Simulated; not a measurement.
Entries from a set of simulations; values are calculated unless marked as measured.

**Scripting the levels of I_F in LiTaF6**

The cell holds 64 atoms: 8 Li, 8 Ta, 47 F and 1 I. Cell: a = 11.134 Å, b = 11.134 Å, c = 11.134 Å, α = 60.0°, β = 60.0°, γ = 60.0°. It derives from LiTaF6 (space group R-3). Nearest the centre at fractional (0.377, 0.570, 0.675): I31 at 0.55 Å, Ta58 at 2.01 Å, Li25 at 2.09 Å, F13 at 2.48 Å, F46 at 2.49 Å, F27 at 2.63 Å, F32 at 2.63 Å, F19 at 3.03 Å.

| Property | Result |
| --- | --- |
| method | plane-wave PAW DFT, PBEsol; Python script: charge states of a defect supercell, host, and levels with image-charge correction and alignment |
| program | unnamed code |
| settings | 1x1x1 shifted 0.25 0.25 0.25 k-mesh, twin task dl-7e176ca39d3ba119 |
| cost | 1 run, 46 min in all on 4 threads of Arm Neoverse V1, shared host (the runs of this entry) |
| notes | The program calls the alignment of potentials doubtful for this cell, and part of the corrections rests on it. Only the listed charges were run, so further levels can’t show. Keep in mind: one k-point off the zone centre stands for the whole zone; PBEsol makes the gap too small and tends to spread out bound carriers; where a gas molecule sets a chemical potential or the host’s formation energy, its binding is uncorrected; spin–orbit coupling, which can matter with heavy atoms, is left out. |
| gap of the host | 6.35 eV |
| level (plus 1/0) | 2.54 eV from the valence top |
| level (0/minus 1) | 6.35 eV from the valence top, at or inside a band |

Between neighbouring charges the script places (+1/0) at 2.54 eV above the valence top, in a gap of 6.35 eV. (0/−1) falls at or inside a band, where the carrier may not be bound to the defect.

[Hosts, paths, dates, database ids (printed as entryN), source tags and the programs' standing remarks are cut or masked in the printed files.]
